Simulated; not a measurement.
**CrAgSe2: parallel and opposed starts**

Aim: find out whether CrAgSe2 carries moments, and which collinear order costs least.

Program: an electronic-structure code. Level of theory: PBEsol with U = 3.5 eV on Cr d; plane-wave spin-polarised DFT, collinear, default PAW files, self-consistent single point. Results are calculated unless marked as measured.

**Measured values to reproduce.**

“The planar triangular S=3/2 magnet AgCrSe2: magnetic frustration, short range correlations, and field tuned anisotropic cycloidal magnetic order” (2021, arxiv:2109.02582) reports for AgCrSe2, hexagonal delafossite-type, polar R3m, by neutron powder diffraction, Rietveld refinement (polycrystalline powder, 1.5 K): moment (ordered Cr moment) 2.53 ± 0.05 μB [ordered moment reduced below the saturation value, possibly by structural disorder or …].

Most raw output is cut from this account.

### 1. The structure

Symmetry: R3m, No. 160, trigonal system. Conventional cell: a = 3.682 Å, b = 3.682 Å, c = 21.230 Å, α = 90.00°, β = 90.00°, γ = 120.00°. Nearest to Cr lie 6 Se at 2.46 to 2.59 Å. Ag has 4 Se at 2.46 to 2.85 Å nearest. Nearest to Se lie 1 Ag at 2.46 Å and 3 Cr at 2.59 Å. Nearest to Se lie 3 Cr at 2.46 Å and 3 Ag at 2.85 Å. Farther neighbours and most contacts between anions are not listed.

### 2. Run 1 (ferro +)

The first start has every moment pointing the same way.

Contents of input.yaml:

```yaml
crystal:
  lattice:
    - [1.841, 1.0629018456, 7.0766666667]
    - [-1.841, 1.0629018456, 7.0766666667]
    - [0.0, -2.1258036912, 7.0766666667]
  atoms:
    - { symbol: Cr, position: [0.0, 0.0, 0.0], spin: 3.0 }
    - { symbol: Ag, position: [0.148, 0.148, 0.148] }
    - { symbol: Se, position: [0.264, 0.264, 0.264] }
    - { symbol: Se, position: [0.725, 0.725, 0.725] }
magnetization:
  spin_polarized: true
kpoints:
  mp_grid: { grid: [10, 10, 10] }
hamiltonian:
  xc: pbesol
  hubbard: { sites: [{ species: Cr, l: d, u_eff: 3.5 }] }
scf:
  occupations: { method: fermi_dirac, width: 0.05 }
checkpoint:
  write: ground.run
  compress: false
  write_wavefunctions: false
  write_every: 100000
```

Command:

```console
> dft run input.yaml --threads 4 --pin off --max-ram 8192MiB --backend cpu --events-out ev --progress --plain --runs-dir out
```

It took 33 s on 4 threads of Arm Neoverse V1, shared host; peak memory 0.91 GiB; 2.1 min of CPU time.

Site moment by atom:

```csv
atom,site moment (μB)
Cr1,3.10
Ag2,-0.03
Se3,-0.20
Se4,-0.13
```

The run ends ferromagnetic, with moments up to 3.10 μB.

### 3. Order 2, typed as antiferro q=(0,0,1/2) +−

Wavevectors q are in fractions of the reciprocal vectors of the first cell as typed.

Now an order with opposed moments, at the same cutoff and smearing.

The shells start from the occupation matrices of the lowest run so far, in the hope that the orders share one orbital state.

The cell is doubled to 8 atoms to hold this order.

Contents of input.yaml:

```yaml
crystal:
  lattice:
    - [1.841, 1.0629018456, 7.0766666667]
    - [-1.841, 1.0629018456, 7.0766666667]
    - [0.0, -4.2516073824, 14.1533333334]
  atoms:
    - { symbol: Cr, position: [0.0, 0.0, 0.0], spin: 3.0 }
    - { symbol: Cr, position: [0.0, 0.0, 0.5], spin: -3.0 }
    - { symbol: Ag, position: [0.148, 0.148, 0.074] }
    - { symbol: Ag, position: [0.148, 0.148, 0.574] }
    - { symbol: Se, position: [0.264, 0.264, 0.132] }
    - { symbol: Se, position: [0.264, 0.264, 0.632] }
    - { symbol: Se, position: [0.725, 0.725, 0.3625] }
    - { symbol: Se, position: [0.725, 0.725, 0.8625] }
magnetization:
  spin_polarized: true
kpoints:
  mp_grid: { grid: [10, 10, 5] }
hamiltonian:
  xc: pbesol
  hubbard:
    occupation_matrices:
      a0_more:
        matrix:
          - [0.984, 0.0, 0.0, 0.0, 0.0]
          - [0.0, 0.7149, 0.0, 0.0, 0.1808]
          - [0.0, 0.0, 0.7149, 0.1808, 0.0]
          - [0.0, 0.0, 0.1808, 0.8649, 0.0]
          - [0.0, 0.1808, 0.0, 0.0, 0.8649]
      a0_less:
        matrix:
          - [0.0608, 0.0, 0.0, 0.0, 0.0]
          - [0.0, 0.1772, 0.0, 0.0, -0.0829]
          - [0.0, 0.0, 0.1772, -0.0829, 0.0]
          - [0.0, 0.0, -0.0829, 0.117, 0.0]
          - [0.0, -0.0829, 0.0, 0.0, 0.117]
    sites:
      - { site: 0, l: d, u_eff: 3.5, starting_ns: [{ spin: up, occupation_matrix: a0_more }, { spin: down, occupation_matrix: a0_less }] }
      - { site: 1, l: d, u_eff: 3.5, starting_ns: [{ spin: up, occupation_matrix: a0_less }, { spin: down, occupation_matrix: a0_more }] }
scf:
  occupations: { method: fermi_dirac, width: 0.05 }
  lower_state_search: "off"
checkpoint:
  write: ground.run
  compress: false
  write_wavefunctions: false
  write_every: 100000
output:
  write_density: true
  write_potential: true
  elf: true
  volumetric_format: npy
```

Wall time 1.9 min (4 threads); peak memory 2.7 GiB.

Site moment by atom:

```csv
atom,site moment (μB)
Cr1,3.04
Cr2,-3.04
Ag3,0.00
Ag4,0.00
Se5,-0.06
Se6,0.06
Se7,0.04
Se8,-0.04
```

The run ends antiferromagnetic, with moments up to 3.04 μB, 14.8 meV an atom above the first run in free energy.

### 4. The states side by side

Lowest of the starts tried; no proof of the ground state. Ranking, by row:

```csv
typed order,final state,order kept,energy over the lowest (meV an atom),energy (meV a magnetic atom),largest moment (μB),net moment (μB a cell),atoms
ferro +,ferromagnetic,yes,0,0,3.098,3.003,4
"antiferro q=(0,0,1/2) +-",antiferromagnetic,yes,14.83,59.31,3.038,0,8
```

### 5. Outcome

```
lowest state found                : ferromagnetic (typed ferro +)
largest site moment in that state : 3.10 μB
net moment a cell in that state   : 3 μB
next state                        : antiferromagnetic, 59.3 meV a magnetic atom higher
```

Of the runs that finished, the ferromagnetic state from the start «ferro +» lies lowest, with moments up to 3.10 μB, 59 meV a magnetic atom below the next, an antiferromagnetic state. The moments on Cr change by no more than 2 % between the orders, so they keep their size.

To bear in mind: Only free energies at a smearing of 0.05 eV are compared; with states at the Fermi level the differences shift at zero width. Only 2 distinct end states were reached, which is no proof of the ground state: further patterns and wavevectors are not in the ranking. Computed site moments are spin alone, inside a sphere; measured ones hold the orbital part as well. The cell is a database entry; whether it is the phase that this substance takes at low temperature was not checked, so the results belong to this structure alone. This state has no gap, for one spin at least. Whether the real crystal is a metal was not checked: correlation or a distortion that this level or cell lacks can open a gap in such compounds, and a U can create order in a metal.

Calculation against experiment:

| quantity | measured | PBEsol with U = 3.5 eV on Cr d |
| --- | --- | --- |
| moment (Cr) (μB) | 2.53 | 3.10 (+22.5 %) |

Measured values from arxiv:2109.02582 (2021).

**Verdict.** The moment is off by +22.5 %. No cell relaxation is part of this session.

[Logs and program files are shortened in this print: banners, set-up blocks, solver, clock and traceback lines can be left out without a mark of their own.]

[Logs are printed without paths, hosts, clocks, repeated set-up lines and the standing remarks that a program may print on its own settings, such as how far it seeks lower states.]

[Hosts, paths, dates, database ids (printed as entryN), source tags and the programs' standing remarks are cut or masked in the printed files.]

[Where a cell is said to come from a database of computed structures, the database is the Materials Project.]
